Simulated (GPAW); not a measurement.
Planning a run of GPAW 26.7.0 on Ga2O3 (C2/m). The input:

```python
import json
import numpy as np
from gpaw.mpi import world
from gpaw.response.g0w0 import G0W0

gw = G0W0('full.gpw',
    filename='gw',
    kpts=[0, 13],
    bands=(22, 26),
    ecut=np.float64(102.051),
    integrate_gamma='WS',
    ppa=True,
    ecut_extrapolation=True)
gw.calculate()
res = {mode: {k: v for k, v in r.items() if k != 'sigma_eskwn'}
       for mode, r in gw.all_results.items()}

if world.rank == 0:
    with open('result.json', 'w') as f:
        json.dump(res, f, default=lambda x: x.tolist())
```

```sh
mpirun -n 4 gpaw python run.py
```

The stored states that it reads are on a 4×4×2 mesh. The structure is monoclinic, space group C2/m (No. 12). Conventional cell: a = 12.091 Å, b = 3.006 Å, c = 5.740 Å, α = 90.00°, β = 103.83°, γ = 90.00°. Nearest to Ga lie 4 O at 1.81 to 1.84 Å. Nearest to Ga lie 6 O at 1.92 to 2.05 Å. Nearest to O lie 3 Ga at 1.82 to 1.92 Å. Nearest to O lie 4 Ga at 1.84 to 2.05 Å. Nearest to O lie 3 Ga at 1.81 to 1.92 Å. Farther neighbours and most contacts between anions are not listed.

**Question.** Estimate wall time and host memory on 4 MPI ranks of Arm Neoverse V1, shared host.

It took 8.6 min; on shared hardware allow 4.3 min to 17 min. Peak host memory was 2.4 GiB.

The screening grows as filled bands × empty bands × pairs of k points, times the square of the screening basis for the matrix.

[Paths, hosts, dates, memory and timing lines, banners, echoed tables and standing remarks are left out of the program output.]

[Logs are printed without paths, hosts, clocks, repeated set-up lines and the standing remarks that a program may print on its own settings, such as how far it seeks lower states.]

[Runs of the session that timed out or met a known fault of the program may be left out.]

[Hosts, paths, dates, database ids (printed as entryN), source tags and the programs' standing remarks are cut or masked in the printed files.]
